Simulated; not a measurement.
# Magnetic state of CrTe2 monolayer from several starts

A self-consistent run ends on one state, which hangs on the start. Several orders of CrTe2 monolayer are therefore started and their energies compared.

Main program and level: unnamed code; PBE with U = 3.5 eV on Cr d; plane-wave spin-polarised DFT, collinear, PAW, relaxation of atoms; PAW set soft_1.

## 1. Starting point

The cell holds 3 atoms: 1 Cr and 2 Te. Its edges and angles: a = 3.863 Å, b = 3.863 Å, c = 18.073 Å, α = 90.0°, β = 90.0°, γ = 120.0°. It derives from CrTe2. one layer cut from the bulk crystal, unrelaxed, 15 A of vacuum. Vacuum lies along c.

## 2. Coarse relaxation

The atoms that the input leaves free are moved downhill until their forces fall under the threshold; the cell stays fixed.

File input.yaml:

```yaml
crystal:
  lattice:
    - [3.86326, 0.0, 0.0]
    - [-1.93163, 3.345681, 0.0]
    - [0.0, 0.0, 18.073434]
  atoms:
    - { symbol: Cr, position: [0.0, 0.0, 0.5], spin: 3.0 }
    - { symbol: Te, position: [0.666667, 0.333333, 0.414974] }
    - { symbol: Te, position: [0.333333, 0.666667, 0.585026] }
magnetization:
  spin_polarized: true
kpoints:
  mp_grid: { grid: [6, 6, 1] }
hamiltonian:
  xc: pbe
  hubbard:
    sites: [{ species: Cr, l: d, u_eff: 3.5 }]
    projectors: ortho-atomic
  pseudopotentials: { kind: paw, paw: { folder: soft_1 } }
scf:
  occupations: { method: fermi_dirac, width: 0.1 }
  lower_state_search: "off"
relax:
  adjacent_minimum: "off"
  f_tol: 0.05
  max_steps: 40
```

Run with:

```bash
$ dft run input.yaml --threads 4 --pin off --max-ram 8192MiB --backend cpu --events-out ev --progress --plain --runs-dir out
```

Numbers of over 12 decimals in the logs are rounded to 6 here.

The log of the run:

```text
Warning: the atoms were moved onto the symmetric positions of the space group found under crystal.symmetry.tolerance 1.0e-5 (fractional; no operation is sought that the atoms, as they stand in a round, miss by more than twice it, and no atom is moved by as much as it), and the run uses the moved positions. Before a round's move an operation carried an atom to 3.86e-6 Å from where it should land, the largest such dist [...]
Engine: dft, aarch64-unknown-linux-gnu
Pseudopotentials: kind: paw
Pseudopotential: Cr, paw, valence charge 14, recommended cutoff 420 eV (normal), soft_1/Cr.paw
Pseudopotential: Te, paw, valence charge 16, recommended cutoff 420 eV (normal), soft_1/Te.paw
Functional definition: PBE
  parameter kappa = 0.804
  parameter beta = 0.066725
  exchange = pbe_x(kappa = kappa, mu = beta*pi^2/3)
  correlation = pbe_c(beta = beta)
Crystal: 3 atoms, lattice volume = 233.603 Å³
Basis set: ecut = 420 eV, 4597 PW (Γ), exchange–correlation on 54×54×250 points (8 copies of the dense FFT grid, shifted against one another)
Bands: 30, of which v1, the nominal top of the filled ones, is band 23 counted from 1 (22 counted from 0)
Symmetry: 12 space group operations
Space group: P-3m1 (ITA 164), of the structure as read, at distance tolerance 6.2e-5 Å
Magnetic group: BNS 164.85 (UNI 1315), of the structure as read, at distance tolerance 6.2e-5 Å
k-points: 7 of 36
Non-local potential: Cr, projectors of the file, l = 0: 3, l = 1: 2, l = 2: 3, l = 3: 1
Non-local potential: Te, projectors of the file, l = 0: 2, l = 1: 2, l = 2: 2, l = 3: 1
PAW form: soft (Blöchl's): semilocal exchange-correlation on the pseudo side does not see the compensation charge
PAW one-centre angular grid: Cr, 590 points (default); XC on 64 Gauss nodes
PAW one-centre angular grid: Te, 590 points (default); XC on 64 Gauss nodes
Initial density: superposition of atomic densities (neutral atoms: chi_scale 0, normalization atom)
Starting moments: Σ|m| = 3 μB on 1 of 3 sites
Initial wavefunctions: pseudopotential atomic-orbital guess
Functional: x = pbe(κ = 0.804, μ = 0.219515), c = pbe(β = 0.066725)
SCF iter   1: F=—  HF=-17336.678814 eV  |F-HF|=—  |Δ(HF+E_count)|=         —  Δρ=3.08e-2 (↑3.08e-2 ↓2.96e-2)  dr2=1.04e1  dr2_m=8.42e-2  M=2.212 μB ∫|m|=3.510 μB  β_m=0.30  ethr=3.10e-3  ⟨swp⟩=10.2  Hψ=2253  notcnv=0
preconditioner: auto → none  [metal: Δε(μ)=0.058 eV  Ē_g=8.322 eV  σ=0.100 eV  W_gap=0.14  n_scr=40 (ndim 8)  ℏωp=10.3 eV  f_vac=0.617  D(μ)=3.03/eV (n_scr^D=8)  sad-step TF]
SCF iter   2: F=—  HF=-17335.927066 eV  |F-HF|=—  |Δ(HF+E_count)|=   7.52e-1  Δρ=3.04e-2 (↑3.04e-2 ↓1.28e-2)  dr2=1.76e0  dr2_m=9.12e-1  M=2.903 μB ∫|m|=4.278 μB  β_m=0.30  ethr=3.10e-3  ⟨swp⟩=3.4  Hψ=1033  notcnv=0  defer=20
Mixer restart at iter 2: flushing history
spin-set hold released at iteration 2 (the charge has settled, or the pull on large starting moments outlasts its swing): the magnetisation degrees of freedom join the quasi-Newton model from the next iteration; the mixer history was flushed
SCF iter   3: F=—  HF=-17336.397630 eV  |F-HF|=—  |Δ(HF+E_count)|=   4.71e-1  Δρ=1.88e-2 (↑1.66e-2 ↓1.88e-2)  dr2=5.08e0  dr2_m=3.47e-2  M=2.446 μB ∫|m|=3.872 μB  β_m=0.24  ethr=3.10e-3  ⟨swp⟩=3.7  Hψ=949  notcnv=0  defer=16
SCF iter   4: F=—  HF=-17335.987417 eV  |F-HF|=—  |Δ(HF+E_count)|=   4.10e-1  Δρ=2.00e-2 (↑2.00e-2 ↓9.65e-3)  dr2=4.46e-1  dr2_m=4.44e-1  M=2.802 μB ∫|m|=4.375 μB  β_m=0.09  ethr=3.10e-3  ⟨swp⟩=3.4  Hψ=814  notcnv=0  defer=15
SCF iter   5: F=—  HF=-17336.023622 eV  |F-HF|=—  |Δ(HF+E_count)|=   3.62e-2  Δρ=1.25e-2 (↑1.25e-2 ↓9.28e-3)  dr2=6.63e-2  dr2_m=2.40e-1  M=2.737 μB ∫|m|=4.389 μB  β_m=0.20  ethr=9.69e-4  ⟨swp⟩=2.4  Hψ=551  notcnv=0  defer=18
SCF iter   6: F=—  HF=-17336.184990 eV  |F-HF|=—  |Δ(HF+E_count)|=   1.61e-1  Δρ=2.95e-3 (↑1.62e-3 ↓2.95e-3)  dr2=1.23e-2  dr2_m=9.98e-3  M=2.637 μB ∫|m|=4.549 μB  β_m=0.29  ethr=1.44e-4  ⟨swp⟩=2.6  Hψ=823  notcnv=0  defer=18
SCF iter   7: F=—  HF=-17336.195848 eV  |F-HF|=—  |Δ(HF+E_count)|=   1.09e-2  Δρ=9.59e-4 (↑9.59e-4 ↓8.14e-4)  dr2=3.08e-4  dr2_m=1.60e-3  M=2.621 μB ∫|m|=4.627 μB  β_m=0.54  ethr=2.66e-5  ⟨swp⟩=2.0  Hψ=529  notcnv=0  defer=18
SCF iter   8: F=—  HF=-17336.197870 eV  |F-HF|=—  |Δ(HF+E_count)|=   2.02e-3  Δρ=6.82e-4 (↑6.82e-4 ↓2.60e-4)  dr2=8.32e-4  dr2_m=4.51e-4  M=2.601 μB ∫|m|=4.673 μB  β_m=0.76  ethr=6.69e-7  ⟨swp⟩=3.0  Hψ=784  notcnv=0  defer=18
SCF iter   9: F=—  HF=-17336.198416 eV  |F-HF|=—  |Δ(HF+E_count)|=   5.46e-4  Δρ=1.77e-4 (↑1.77e-4 ↓9.89e-5)  dr2=2.63e-5  dr2_m=3.70e-5  M=2.584 μB ∫|m|=4.706 μB  β_m=0.86  ethr=6.69e-7  ⟨swp⟩=2.7  Hψ=649  notcnv=0  defer=18
SCF iter  10: F=-17336.198499 eV  HF=-17336.198502 eV  |F-HF|=2.97e-6  |Δ(HF+E_count)|=   8.59e-5  Δρ=6.57e-5 (↑6.57e-5 ↓2.93e-5)  dr2=1.20e-5  dr2_m=2.81e-6  M=2.578 μB ∫|m|=4.722 μB  ethr=5.72e-8  ⟨swp⟩=5.0  Hψ=1356  notcnv=0
SCF 1 converged in 10 iterations: F = -17336.198499 eV  dr2 = 1.20e-5
[...]
relax step   1: F+E_penalty+E_count = -17336.19849870 eV  Δ(F+E_penalty+E_count) = +0.000e0 eV  max|allowed force component| = 5.037e-1 eV/Å  Δτ_max = 0.0000 Å  (10 SCF iters, dr2 threshold 6.25e-5 eV, accepted)
[...]
relax step   2: F+E_penalty+E_count = -17336.26071142 eV  Δ(F+E_penalty+E_count) = -6.221e-2 eV  max|allowed force component| = 1.101e-1 eV/Å  Δτ_max = 0.1725 Å  (7 SCF iters, dr2 threshold 1.59e-5 eV, accepted)
[...]
relax step   3: F+E_penalty+E_count = -17336.26457822 eV  Δ(F+E_penalty+E_count) = -3.867e-3 eV  max|allowed force component| = 2.142e-2 eV/Å  Δτ_max = 0.0294 Å  (7 SCF iters, accepted)
SCF converged after 7 iterations
Magnetization: 2.5649 μB (24.2825 up, 21.7175 down)
Absolute magnetization: 5.0333 μB (∫|ρ↑−ρ↓|, with the PAW one-centre terms)
Spin contamination: 0.9192 ħ² per cell (⟨S²⟩ above its minimum at these occupations)
Per-site moments (μB) at R_I (Å): [(3.523248, 1.151800), (-0.362895, 1.151800), (-0.362895, 1.151800)]
Free energy (F): -17336.264578 eV
Harris-Foulkes:  -17336.264578 eV  (|F-HF|=6.38e-9)
Internal energy: -17336.212413 eV  (E = F + TS)
E sigma→0 (E₀):  -17336.238496 eV
Entropy (-TS):   -0.052165 eV (-17.388 meV/atom)
Fermi energy:    -0.368646 eV
--- Per-component energies (eV) ---
  E_band       = -1196.409258
  E_kinetic    = 642.366912
  E_local      = -27616.599481  (includes V_loc(G=0)·N_el)
  E_nonlocal   = 180.997781
  E_hartree    = 13509.595152
  E_xc         = -357.183792
  E_vxc        = -346.287343  (∫ρ·V_xc dr)
  E_hubbard    = 1.599296  (on-site DFT+U / exact-exchange correction)
  E_vhub       = -5.411788  (the Hubbard potential's part of the band-sum identity)
  E_paw        = -10567.005311  (= ΣΔE_a)
  E_vpaw       = -1070.681121  (= ΣTr[D̂ρ^β])
  E_aug_tail   = 0.001047  (compensation charges beyond the density's cutoff)
  E_ewald      = 6870.015983
  E_smearing   = -0.052165  (= −TS)
  E_closure    = 0.000000  (closes the sum)
  Σ components = -17336.264578   (vs F -17336.264578, Δ=0.00e0)
--- Forces (eV/Å), atoms counted from 1 ---
  atom   1  Cr    -0.00000000    -0.00000000     0.00000000
  atom   2  Te     0.00000000     0.00000000     0.02141519
  atom   3  Te     0.00000000    -0.00000000    -0.02141519
  max |Σ_I F_I| component: 2.10e-30 eV/Å
Occupation matrices written to <dir>
--- Relaxed structure (3 steps of the walk, 3 accepted, 0 SCFs on fresh bases) ---
  F+E_penalty+E_count = -17336.26457822 eV   max|allowed force component| = 2.142e-2 eV/Å
  atoms:
    - { symbol: Cr, position: [0, 0, 0.500000] }
    - { symbol: Te, position: [0.666667, 0.333333, 0.407058] }
    - { symbol: Te, position: [0.333333, 0.666667, 0.592942] }
```

It took 3.8 s on 4 threads of Arm Neoverse V2, shared host; peak memory 0.56 GiB.

Relaxation path:

| step | energy less that of the first step (eV) | largest force component (eV/Å) |
| --- | --- | --- |
| 1 | 0.0000 | 0.5037 |
| 2 | -0.0622 | 0.1101 |
| 3 | -0.0661 | 0.0214 |

Forces are held to the 12 operations that the run works with; a distortion that breaks them can't arise in this run.

The atoms that moved most (Å):

| atom | dx | dy | dz | length |
| --- | --- | --- | --- | --- |
| Te2 | 0.000 | 0.000 | -0.143 | 0.143 |
| Te3 | 0.000 | 0.000 | 0.143 | 0.143 |

The relaxed structure:

```cif
data_structure
_symmetry_space_group_name_H-M 'P 1'
_symmetry_Int_Tables_number 1
_cell_length_a 3.8633
_cell_length_b 3.8633
_cell_length_c 18.0734
_cell_angle_alpha 90.000
_cell_angle_beta 90.000
_cell_angle_gamma 120.000
_cell_volume 233.60
loop_
_atom_site_label
_atom_site_type_symbol
_atom_site_fract_x
_atom_site_fract_y
_atom_site_fract_z
_atom_site_occupancy
Cr1 Cr 0.00000 0.00000 0.50000 1
Te2 Te 0.66667 0.33333 0.40706 1
Te3 Te 0.33333 0.66667 0.59294 1
```

The relaxation ends 22 meV an atom lower, with a largest force component of 0.021 eV/Å.

## 3. Relaxation

Starting from the last geometry, the atoms are relaxed further.

input.yaml, the sections that differ from step 2:

```yaml
crystal:
  lattice:
    - [3.86325983, 0.0, 0.0]
    - [-1.93162991, 3.34568115, 0.0]
    - [0.0, 0.0, 18.073434]
  atoms:
    - { symbol: Cr, position: [0.0, 0.0, 0.5], spin: 3.0 }
    - { symbol: Te, position: [0.66666667, 0.33333333, 0.40705764] }
    - { symbol: Te, position: [0.33333333, 0.66666667, 0.59294236] }
kpoints:
  mp_grid: { grid: [8, 8, 1] }
relax:
  adjacent_minimum: "off"
  f_tol: 0.01
  max_steps: 60
# magnetization, hamiltonian, scf: as in step 2
```

The log of the run:

```text
[...]
Crystal: 3 atoms, lattice volume = 233.603 Å³
Basis set: ecut = 420 eV, 4597 PW (Γ), exchange–correlation on 54×54×250 points (8 copies of the dense FFT grid, shifted against one another)
Bands: 30, of which v1, the nominal top of the filled ones, is band 23 counted from 1 (22 counted from 0)
Symmetry: 12 space group operations
[...]
k-points: 10 of 64
[...]
Starting moments: Σ|m| = 3 μB on 1 of 3 sites
[...]
SCF iter   1: F=—  HF=-17336.805699 eV  |F-HF|=—  |Δ(HF+E_count)|=         —  Δρ=3.21e-2 (↑3.21e-2 ↓3.10e-2)  dr2=1.20e1  dr2_m=8.59e-2  M=2.215 μB ∫|m|=3.563 μB  β_m=0.30  ethr=3.10e-3  ⟨swp⟩=10.9  Hψ=3290  notcnv=0
[...]
SCF iter  10: F=-17336.251813 eV  HF=-17336.251813 eV  |F-HF|=2.52e-7  |Δ(HF+E_count)|=   1.93e-5  Δρ=1.73e-5 (↑8.83e-6 ↓1.73e-5)  dr2=4.98e-7  dr2_m=2.92e-7  M=2.801 μB ∫|m|=4.854 μB  ethr=5.43e-9  ⟨swp⟩=4.0  Hψ=2481  notcnv=0
SCF 1 converged in 10 iterations: F = -17336.251813 eV  dr2 = 4.98e-7
[...]
relax step   1: F+E_penalty+E_count = -17336.25181326 eV  Δ(F+E_penalty+E_count) = +0.000e0 eV  max|allowed force component| = 8.898e-3 eV/Å  Δτ_max = 0.0000 Å  (10 SCF iters, dr2 threshold 2.50e-6 eV, accepted)
[...]
SCF 2 converged in 4 iterations: F = -17336.251814 eV  dr2 = 1.75e-8
relax step   2: F+E_penalty+E_count = -17336.25181373 eV  Δ(F+E_penalty+E_count) = -4.621e-7 eV  max|allowed force component| = 9.449e-3 eV/Å  Δτ_max = 0.0000 Å  (4 SCF iters, accepted)
SCF converged after 4 iterations
Magnetization: 2.8014 μB (24.4007 up, 21.5993 down)
Absolute magnetization: 4.8582 μB (∫|ρ↑−ρ↓|, with the PAW one-centre terms)
[...]
Per-site moments (μB) at R_I (Å): [(3.532563, 1.151800), (-0.301707, 1.151800), (-0.301707, 1.151800)]
Free energy (F): -17336.251814 eV
[...]
Internal energy: -17336.186135 eV  (E = F + TS)
E sigma→0 (E₀):  -17336.218974 eV
Entropy (-TS):   -0.065678 eV (-21.893 meV/atom)
Fermi energy:    -0.390400 eV
[...]
--- Forces (eV/Å), atoms counted from 1 ---
  atom   1  Cr     0.00000000    -0.00000000     0.00000000
  atom   2  Te    -0.00000000    -0.00000000    -0.00944880
  atom   3  Te     0.00000000     0.00000000     0.00944880
  max |Σ_I F_I| component: 5.78e-18 eV/Å
Occupation matrices written to <dir>
--- Relaxed structure (2 steps of the walk, 2 accepted, 0 SCFs on fresh bases) ---
  F+E_penalty+E_count = -17336.25181373 eV   max|allowed force component| = 9.449e-3 eV/Å
  atoms:
    - { symbol: Cr, position: [0.0, 0.0, 0.5] }
    - { symbol: Te, position: [0.666667, 0.333333, 0.40705764] }
    - { symbol: Te, position: [0.333333, 0.666667, 0.59294236] }
```

Wall time 3.1 s (4 threads); peak memory 0.59 GiB.

No atom moved by 0.005 Å in the relaxation.

## 4. Order 1, typed as ferro +

A self-consistent run from these starting moments shows which magnetic state they lead to.

All moments start parallel, the simplest order.

Changes to input.yaml since step 3:

```diff
@@ -21,6 +21,6 @@
   occupations: { method: fermi_dirac, width: 0.1 }
-  lower_state_search: "off"
-relax:
-  adjacent_minimum: "off"
-  f_tol: 0.01
-  max_steps: 60
+checkpoint:
+  write: ground.run
+  compress: false
+  write_wavefunctions: false
+  write_every: 100000
```

The log of the run:

```text
[...]
Crystal: 3 atoms, lattice volume = 233.603 Å³
Basis set: ecut = 420 eV, 4597 PW (Γ)
Bands: 30, of which v1, the nominal top of the filled ones, is band 23 counted from 1 (22 counted from 0)
Symmetry: 12 space group operations
[...]
k-points: 10 of 64
[...]
Starting moments: Σ|m| = 3 μB on 1 of 3 sites
[...]
SCF iter   1: F=—  HF=-17336.567066 eV  |F-HF|=—  |Δ(HF+E_count)|=         —  Δρ=4.35e-2 (↑4.35e-2 ↓2.02e-2)  dr2=1.11e1  dr2_m=5.87e-1  M=2.227 μB ∫|m|=3.554 μB  β_m=0.30  ethr=3.10e-3  ⟨swp⟩=11.0  Hψ=3258  notcnv=0
[...]
SCF iter  11: F=—  HF=-17336.250291 eV  |F-HF|=—  |Δ(HF+E_count)|=   1.40e-3  Δρ=5.42e-5 (↑5.42e-5 ↓1.31e-5)  dr2=5.47e-6  dr2_m=1.76e-6  M=2.796 μB ∫|m|=4.852 μB  β_m=0.30  ethr=7.81e-8  ⟨swp⟩=2.0  Hψ=877  notcnv=0  defer=23
[...]
spin-set hold released at iteration 11 (site moments contracting): the magnetisation degrees of freedom join the quasi-Newton model from the next iteration; the mixer history was flushed
SCF iter  12: F=—  HF=-17336.251045 eV  |F-HF|=—  |Δ(HF+E_count)|=   7.54e-4  Δρ=4.35e-5 (↑4.35e-5 ↓3.34e-5)  dr2=3.17e-6  dr2_m=2.45e-6  M=2.797 μB ∫|m|=4.852 μB  β_m=0.65  ethr=1.19e-8  ⟨swp⟩=2.0  Hψ=1035  notcnv=0  defer=23
[...]
SCF iter  16: F=-17336.251828 eV  HF=-17336.251828 eV  |F-HF|=2.69e-10  |Δ(HF+E_count)|=   1.80e-7  Δρ=2.39e-6 (↑2.39e-6 ↓1.16e-6)  dr2=1.07e-8  dr2_m=6.21e-9  M=2.801 μB ∫|m|=4.854 μB  ethr=1.78e-10  ⟨swp⟩=3.0  Hψ=1238  notcnv=0
SCF 1 converged in 16 iterations: F = -17336.251828 eV  dr2 = 1.07e-8
[...]
Symmetry: 4 space group operations
k-points: 21 of 64
[...]
SCF iter   1: F=—  HF=-17335.658782 eV  |F-HF|=—  |Δ(HF+E_count)|=         —  Δρ=1.26e-2 (↑1.26e-2 ↓1.84e-4)  dr2=4.08e-1  dr2_m=8.57e-2  M=2.764 μB ∫|m|=4.471 μB  ethr=2.17e-6  ⟨swp⟩=1.0  Hψ=11020  notcnv=0
[...]
SCF iter   7: F=-17336.251828 eV  HF=-17336.251828 eV  |F-HF|=5.28e-9  |Δ(HF+E_count)|=  2.33e-10  Δρ=2.06e-6 (↑1.87e-6 ↓2.06e-6)  dr2=1.46e-8  dr2_m=3.45e-9  M=2.801 μB ∫|m|=4.854 μB  ethr=3.26e-11  ⟨swp⟩=1.1  Hψ=4993  notcnv=0
SCF 2 converged in 7 iterations: F = -17336.251828 eV  dr2 = 1.46e-8
SCF iter   1: F=—  HF=-17335.659179 eV  |F-HF|=—  |Δ(HF+E_count)|=         —  Δρ=1.26e-2 (↑1.26e-2 ↓1.79e-4)  dr2=4.07e-1  dr2_m=8.56e-2  M=2.765 μB ∫|m|=4.471 μB  ethr=2.17e-6  ⟨swp⟩=1.0  Hψ=11016  notcnv=0
[...]
SCF iter   7: F=-17336.251828 eV  HF=-17336.251828 eV  |F-HF|=1.65e-9  |Δ(HF+E_count)|=  4.40e-10  Δρ=1.77e-6 (↑1.77e-6 ↓1.76e-6)  dr2=1.07e-8  dr2_m=3.19e-9  M=2.801 μB ∫|m|=4.854 μB  ethr=2.46e-11  ⟨swp⟩=1.0  Hψ=5179  notcnv=0
SCF 3 converged in 7 iterations: F = -17336.251828 eV  dr2 = 1.07e-8
an SCF from another whole filling of 1 corrected shell (1 electron), with 8 of the crystal's symmetry operations given up (21 k-points in place of 10), reached no lower state that the run goes on to. This is no proof of a minimum. Whole fillings of corrected shells: 2 of 2 tried, 0 with no close
SCF converged after 16 iterations
Magnetization: 2.8014 μB (24.4007 up, 21.5993 down)
Absolute magnetization: 4.8583 μB (∫|ρ↑−ρ↓|, with the PAW one-centre terms)
[...]
Per-site moments (μB) at R_I (Å): [(3.532596, 1.151800), (-0.301718, 1.151800), (-0.301718, 1.151800)]
Free energy (F): -17336.251828 eV
[...]
Internal energy: -17336.186149 eV  (E = F + TS)
E sigma→0 (E₀):  -17336.218988 eV
Entropy (-TS):   -0.065679 eV (-21.893 meV/atom)
Fermi energy:    -0.390288 eV
[...]
Occupation matrices written to <dir>
```

It took 42 s on 4 threads; peak memory 0.95 GiB; 2.7 min of CPU time.

Site moment by atom:

| atom | site moment (μB) |
| --- | --- |
| Cr1 | 3.53 |
| Te2 | -0.30 |
| Te3 | -0.30 |

The run ends ferromagnetic, with moments up to 3.53 μB.

[end of part 1 of 2]

[Logs and program files are shortened in this print: banners, set-up blocks, solver, clock and traceback lines can be left out without a mark of their own.]

[Logs are printed without paths, hosts, clocks, repeated set-up lines and the standing remarks that a program may print on its own settings, such as how far it seeks lower states.]

[Hosts, paths, dates, database ids (printed as entryN), source tags and the programs' standing remarks are cut or masked in the printed files.]

[Where a cell is said to come from a database of computed structures, the database is the Materials Project.]
